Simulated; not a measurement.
# Charge state +1 of H_i (6-fold void) in CaWO4 (I4_1/a), part 2 of 2

How does the lattice of CaWO4 (I4_1/a) respond to H_i (6-fold void) at charge +1, and which states lie at the filling edge? The model is a cell of 96 host atoms with 1 H put in.

Plane-wave PAW DFT, PBEsol; relaxation and single points of a defect supercell at fixed charge in a uniform background.

So far. Step 2 (Relaxing the atoms, PBEsol): Among the atoms that came to bonding distance: O84–H97 1.03 Å (from 2.09).

### Step 3. Levels and charges at this geometry

Level of this step: plane-wave PAW DFT, PBEsol; single point of a charged defect supercell on the structure relaxed with PBEsol.

This run also reports how far each state near the gap is spread.

File qp1.point/input.yaml:

```yaml
crystal:
  checkpoint: "../qp1.relax_smeared.run"
  host: checkpoint
total_charge: 1
basis:
  ecutwfc: 420
  xc_grid: 2
hamiltonian:
  xc: pbesol
kpoints:
  mp_grid: { grid: [1, 1, 1] }
scf:
  occupations: { method: fermi_dirac, width: 0.01 }
  max_iter: 60
output:
  forces: true
  eigenvalues: true
  charged_corrections:
    epsilon: [3.9, 3.9, 3.98]
    static_epsilon: [12.13, 12.13, 10.21]
    defect_position: [0.75, 0.5, 0.535065]
  eigenstates: { localisation: true }
  populations: true
  band_densities: [{ bands: [v1, v1] }, { bands: [c1, c1] }]
  write_density: true
  write_potential: true
  volumetric_format: npy
checkpoint:
  read: "../qp1.relax_smeared.run"
  write: "../qp1.point.run"
  compress: false
  write_wavefunctions: false
  write_every: 100000
```

Run with:

```console
$ dft run input.yaml --threads 4 --pin off --max-ram 7536MiB --backend cpu --events-out ev --progress --plain --runs-dir out
```

Numbers of over 12 decimals in the logs are rounded to 6 here.

The program printed:

```text
[...]
crystal.checkpoint: the structure is that of <dir>, a `relax` run, at its step 20: its result, under pbesol at a charge of 1 e; 97 atoms read, 0 with a starting moment; crystal.structure_sha256 for this input is
[...]
Crystal: 97 atoms, lattice volume = 1228.131 Å³
Basis set: ecut = 420 eV, 24001 PW (Γ), exchange–correlation on 144×144×160 points (8 copies of the dense FFT grid, shifted against one another)
Bands: 481, of which v1, the nominal top of the filled ones, is band 384 counted from 1 (383 counted from 0)
Symmetry: 1 space group operations
[...]
k-points: 1
[...]
Stability of the state it starts from, as read at its close in the unpolarized treatment: not read negative (Ritz values of 1 − χ₀K, real part plus size of imaginary part, from 1.2 to 1.8, by its mixing steps under no symmetry)
[...]
SCF iter   1: F=—  HF=-228819.238735 eV  |F-HF|=—  |Δ(HF+E_count)|=         —  Δρ=1.41e-6  dr2=2.57e-8  ethr=1.06e-11  ⟨swp⟩=5.0  Hψ=1191  notcnv=0
[...]
SCF iter   2: F=-228819.238735 eV  HF=-228819.238735 eV  |F-HF|=1.48e-9  |Δ(HF+E_count)|=  2.62e-10  Δρ=7.66e-7  dr2=8.33e-9  ethr=3.35e-12  ⟨swp⟩=8.0  Hψ=2636  notcnv=0
SCF 1 converged in 2 iterations: F = -228819.238735 eV  dr2 = 8.33e-9
[...]
SCF converged after 2 iterations
Free energy (F): -228819.238735 eV
[...]
Internal energy: -228819.238735 eV  (E = F + TS)
E sigma→0 (E₀):  -228819.238735 eV
Fermi energy:    9.301250 eV
[...]
--- Forces (eV/Å), atoms counted from 1 ---
  atom   1  Ca     0.00058055    -0.00043371     0.00041455
  atom   2  Ca    -0.00038505     0.00000361    -0.00023801
  [... 53 atoms left out ...]
  atom  56  W     -0.00094774     0.00235853    -0.00119838
  atom  57  O      0.00057623    -0.00261485    -0.00072258
  [... 7 atoms left out ...]
  atom  65  O     -0.00109899    -0.00029720    -0.00037402
  [... 4 atoms left out ...]
  atom  70  O     -0.00103616    -0.00065856    -0.00024084
  [... 4 atoms left out ...]
  atom  75  Ca     0.00127699    -0.00095975    -0.00166998
  [... 2 atoms left out ...]
  atom  78  W      0.00119582    -0.00027858    -0.00086231
  [... 5 atoms left out ...]
  atom  84  O      0.00175551     0.00121926    -0.00388036
  [... 7 atoms left out ...]
  atom  92  O     -0.00010512    -0.00056924     0.00013657
  [... 2 atoms left out ...]
  atom  95  O     -0.00007657    -0.00057075    -0.00010879
  [... 1 atom left out ...]
  atom  97  H     -0.00158798    -0.00237811     0.00144633
  max |Σ_I F_I| component: 1.21e-5 eV/Å
[...]
F Makov-Payne    = n/a  (the rows are of the electrons' constant alone; dft place-levels tells what screens the charge)
[...]
--- Band table (eV) ---
[...]
--- Löwdin populations: 97 sites ---
  site symbol       q [e]
     0     Ca      8.3171
     1     Ca      8.3191
  [... 53 atoms left out ...]
    55      W     12.2381
    56      O      6.7824
  [... 7 atoms left out ...]
    64      O      6.7445
  [... 4 atoms left out ...]
    69      O      6.7287
  [... 4 atoms left out ...]
    74     Ca      8.3172
  [... 2 atoms left out ...]
    77      W     12.2518
  [... 5 atoms left out ...]
    83      O      6.7526
  [... 7 atoms left out ...]
    91      O      6.7457
  [... 2 atoms left out ...]
    94      O      6.6627
  [... 1 atom left out ...]
    96      H      0.6570
  spilling = 0.007959 (of n_electrons = 768.000000)
--- Band densities, each state counted as filled ---
  window                                       electrons  max residual (eV)  cut levels
  bands: [v1, v1]                               2.000000             3.3e-9           0
  bands: [c1, c1]                               2.000000             3.2e-5           0
```

Elapsed: 12 s, on 4 threads of Arm Neoverse V2, shared host; peak memory 1.8 GiB; 46 s of CPU time.

States next to the filling edge at the first k-point, on the run's own zero (eigenstates.tsv). The participation number counts the atoms that a state is spread over, of 97; bands count from 0.

```csv
spin,band,energy (eV),occupation,participation,largest share on,share
both,378,7.228,2.00,46.2,O43,0.05
both,379,7.232,2.00,41.6,O38,0.05
both,380,7.300,2.00,20.7,O60,0.11
both,381,7.402,2.00,27.7,O23,0.07
both,382,7.442,2.00,29.0,O21,0.05
both,383,7.487,2.00,19.2,O62,0.08
both,384,11.116,0.00,4.0,W80,0.47
both,385,11.416,0.00,4.8,W80,0.43
both,386,11.567,0.00,16.2,W56,0.21
both,387,11.670,0.00,21.8,W56,0.14
both,388,11.719,0.00,15.2,W29,0.22
```

Under PBEsol at the zone centre alone, the highest filled state is spread over 19 of 97 atoms, and the lowest empty one, 3.63 eV above it, is spread over 4 of 97 atoms.

Valence electrons by atom (Löwdin), nearest atoms first, with the excess over far atoms of the same element, which can also hold differences between inequivalent host sites (the log counts sites from 0):

```csv
atom,distance from the centre (Å),electrons,excess
H97,1.08,0.657,-
O84,1.79,6.753,-0.005
O57,1.87,6.782,0.025
O65,2.03,6.745,-0.013
O92,2.11,6.746,-0.012
O95,2.36,6.663,-0.095
O70,2.36,6.729,-0.029
W78,2.50,12.252,0.008
```

Smooth density of the highest filled band in the ac plane at fractional y = 0.500, through the centre, with atoms of Ca and W and H within 0.45 Å of it.

Ten steps, logarithmic in the rise over the least value, from '0' (-0.02 × 1e-3 Å⁻³) to '9' (1.97 × 1e-3 Å⁻³), each cell a mean:
```
67677632357758775887522478857
04787532357874027997422468973
14666531256664247876532467874
23578741378753224688742688642
24688742468864225788654588753
24677598866764235786999968763
13577587857753125787788768753
12467633357742123688533478742
11235431244321112245321344221
12221111111222123321111112332
23322111112333233321111112232
33222111112223332111111111123
34311111111134344321111112234
23221221111133223321221112233
12211221221122212212221111222
12211221222122211112321221122
11112343332112111113433432111
11111343331111111112444531111
11122222322211111222233322221
11123321233211112233322333221
22222221222222111222211222211
23564211124664223553211246642
66576421246765654776422478855
99667531357759986686422578768
```
Columns run along a (10.4 Å), rows up along c (11.3 Å). Atoms in or near the plane, at fractional coordinates: Ca at (0.25, 0.25), Ca at (0.01, 0.50), W at (0.25, 0.75), W at (0.00, 0.00), Ca at (0.75, 0.23), Ca at (0.50, 0.50), W at (0.75, 0.76), W at (0.50, 0.00), H at (0.76, 0.44).

Smooth density of the lowest empty band in the ac plane at fractional y = 0.500, through the centre, with atoms of Ca and W and H within 0.45 Å of it.

Ten steps, logarithmic in the rise over the least value, from '0' (0.00 × 1e-2 Å⁻³) to '9' (1.61 × 1e-2 Å⁻³), each cell a mean:
```
11110000000011000000000000242
11000000000000000000111000110
00000001100000000001244200000
00000013310000000001477520000
00001224310000000000478510000
00013543453100000000255300000
00002334343100000001467410000
00000034200000000002577532100
10000001000000001210133210000
32000000000012312443211122201
53222100000026753454444555433
55543210000136774344567777653
64443210001235675134589998644
43012110000111353002479986422
21000000000000010000134432101
22100000000000000000001222111
12210000000000000000001333211
01110001000000000000122222210
00000001000000000001232111100
00000000000000000001221000000
00000000000000000000110000000
00000000000000000000000000000
11210000000000001000000000001
13420000000011001000000000232
```
Columns run along a (10.4 Å), rows up along c (11.3 Å). Atoms in or near the plane, at fractional coordinates: Ca at (0.25, 0.25), Ca at (0.01, 0.50), W at (0.25, 0.75), W at (0.00, 0.00), Ca at (0.75, 0.23), Ca at (0.50, 0.50), W at (0.75, 0.76), W at (0.50, 0.00), H at (0.76, 0.44).

Electrostatic potential energy in the ac plane at fractional y = 0.500, through the centre, with atoms of Ca and W and H within 0.45 Å of it. With pseudopotentials it is smooth inside the atoms' cores, unlike the true potential.

Ten even steps from '_' (-56 eV) to '@' (14 eV), each cell a mean:
```
__..++%%@@@@@@@@@@@@@@%%++..____--##@@@@@@@@@@@@@@@@##--__
==++##@@@@@@@@@@@@@@@@@@##++====**%%@@@@@@@@@@@@@@@@%%##++
%%%%@@@@@@@@@@@@@@@@@@@@@@%%%%%%@@@@@@@@@@@@@@@@@@@@@@@@%%
@@@@@@@@@@%%######%%@@@@@@@@@@@@@@@@@@@@%%****##%%@@@@@@@@
@@@@@@@@%%**--..::++%%@@@@@@@@@@@@@@@@##==....--##%%@@@@@@
@@@@@@@@%%==______--##@@@@@@@@@@@@@@%%**..____..++%%@@@@@@
@@@@@@@@%%++..__..==##@@@@@@@@@@@@@@@@##--____::**%%@@@@@@
@@@@@@@@%%##++==++##%%@@@@@@@@@@@@@@%%%%##++++##%%%%@@@@@@
@@@@@@@@@@@@@@%%@@@@@@@@@@@@@@@@@@@@%%@@@@@@@@@@@@@@@@@@@@
%%%%@@@@@@@@@@@@@@@@@@@@@@%%%%%%@@@@@@@@@@@@@@@@@@@@@@@@%%
--==##%%@@@@@@@@@@@@@@@@##++--==##%%@@@@@@@@@@@@@@@@@@##++
__..++%%@@@@@@@@@@@@@@%%**..____==%%@@@@@@@@@@@@@@@@%%++..
..::**%%@@@@@@@@@@@@@@%%**--..::++%%@@@@@@%%##%%@@@@%%**--
**##%%@@@@@@@@@@@@@@@@@@%%##**##%%@@@@@@@@##++%%@@@@@@%%##
@@@@@@@@@@@@@@@@@@@@@@@@@@@@@@@@@@@@@@@@@@@@%%@@@@@@@@@@@@
@@@@@@@@@@@@%%%%%%@@@@@@@@@@@@@@@@@@@@@@@@@@%%@@@@@@@@@@@@
@@@@@@@@@@##++--++##%%@@@@@@@@@@@@@@@@%%##****##%%@@@@@@@@
@@@@@@@@%%++..__..++%%@@@@@@@@@@@@@@@@##==....==##@@@@@@@@
@@@@@@@@%%**::..::**%%@@@@@@@@@@@@@@@@##--____--##@@@@@@@@
@@@@@@@@@@%%##**##%%@@@@@@@@@@@@@@@@@@%%**====**%%@@@@@@@@
@@@@@@@@@@@@@@@@@@@@@@@@@@@@@@@@@@@@@@@@@@%%%%@@@@@@@@@@@@
##%%%%@@@@@@@@@@@@@@@@@@%%%%####%%@@@@@@@@@@@@@@@@@@@@%%##
::--**%%@@@@@@@@@@@@@@%%##==::::++%%@@@@@@@@@@@@@@@@%%++--
____==%%@@@@@@@@@@@@@@%%==..____::##@@@@@@@@@@@@@@@@##--__
```
Columns run along a (10.4 Å; values clipped at the 3rd and 97th percentile), rows up along c (11.3 Å). Atoms in or near the plane, at fractional coordinates: Ca at (0.25, 0.25), Ca at (0.01, 0.50), W at (0.25, 0.75), W at (0.00, 0.00), Ca at (0.75, 0.23), Ca at (0.50, 0.50), W at (0.75, 0.76), W at (0.50, 0.00), H at (0.76, 0.44).

From the caveats of place-levels on the PBEsol run of this state at the zone centre alone, each cut to its opening words:

- charge +1: it parts from the run at its places by a charge that spreads by about 2.7 Å along one vector (1.8 Å or more is wide), by its potential at epsilon [3.9, 3.9, [...]
- charge +1: its only k-point is the zone centre, where a defect's energies can be off by tenths of an eV or more
- charge +1: its displacements don't fall off away from the defect: farther atoms stand 0.043 Å off the host's places

### Step 4. Results

| Property | Result |
| --- | --- |
| charge | +1 |
| total moment | none, the run has no spin polarisation |
| energy gained in the first finished relaxation of this state as set up | 9.83 eV, from the start as set up |
| largest displacement from the places given at the start | 1.08 Å |
| neighbours of H97 | O 1.03, O 1.63, Ca 2.36, W 2.50, O 2.51, O 2.62 Å |
| highest filled state at the first k-point | spread over 19 of 97 atoms |
| lowest empty state at the first k-point | 3.63 eV above it, spread over 4 of 97 atoms |

What this shows: At charge +1 the cell relaxes by 9.83 eV from its start (a figure that depends in part on that start) in its first finished relaxation; after the last one (PBEsol) atoms stand up to 1.08 Å from the places given at the start; at the first k-point the highest filled state is spread over 19 of 97 atoms and the lowest empty one lies 3.63 eV above it. place-levels (PBEsol) holds charge +1 at 0 μB. The energy fell by 9.830 eV from the randomly displaced start; against the sites as typed, H97 ends farthest off, by 1.08 Å, once the mean shift is taken out. H97 ends 1.08 Å from where it was put, so the defect's name tells the start alone. Against a neutral run at the same places, place-levels reads the difference in charge as wide (2.68 Å where it is widest against the cell, wide from 1.81 Å); the carrier so read can be that of either run. What this leaves open: sampling at the zone centre alone can move energies of charged and open-shell states by tenths of an eV or more in cells of this size; PBEsol makes the gap too small and tends to spread out bound carriers; spin–orbit coupling, which can matter with heavy atoms, is left out.

[Logs are printed without paths, hosts, clocks, repeated set-up lines and the standing remarks that a program may print on its own settings, such as how far it seeks lower states.]

[Hosts, paths, dates, database ids (printed as entryN), source tags and the programs' standing remarks are cut or masked in the printed files.]

[A defect's name tells the site on which it was built; relaxed atoms can leave that site.]

[For some hosts the program warned that the k-mesh of the response run may be too coarse for force constants and the static dielectric constant; such warnings are not shown here.]
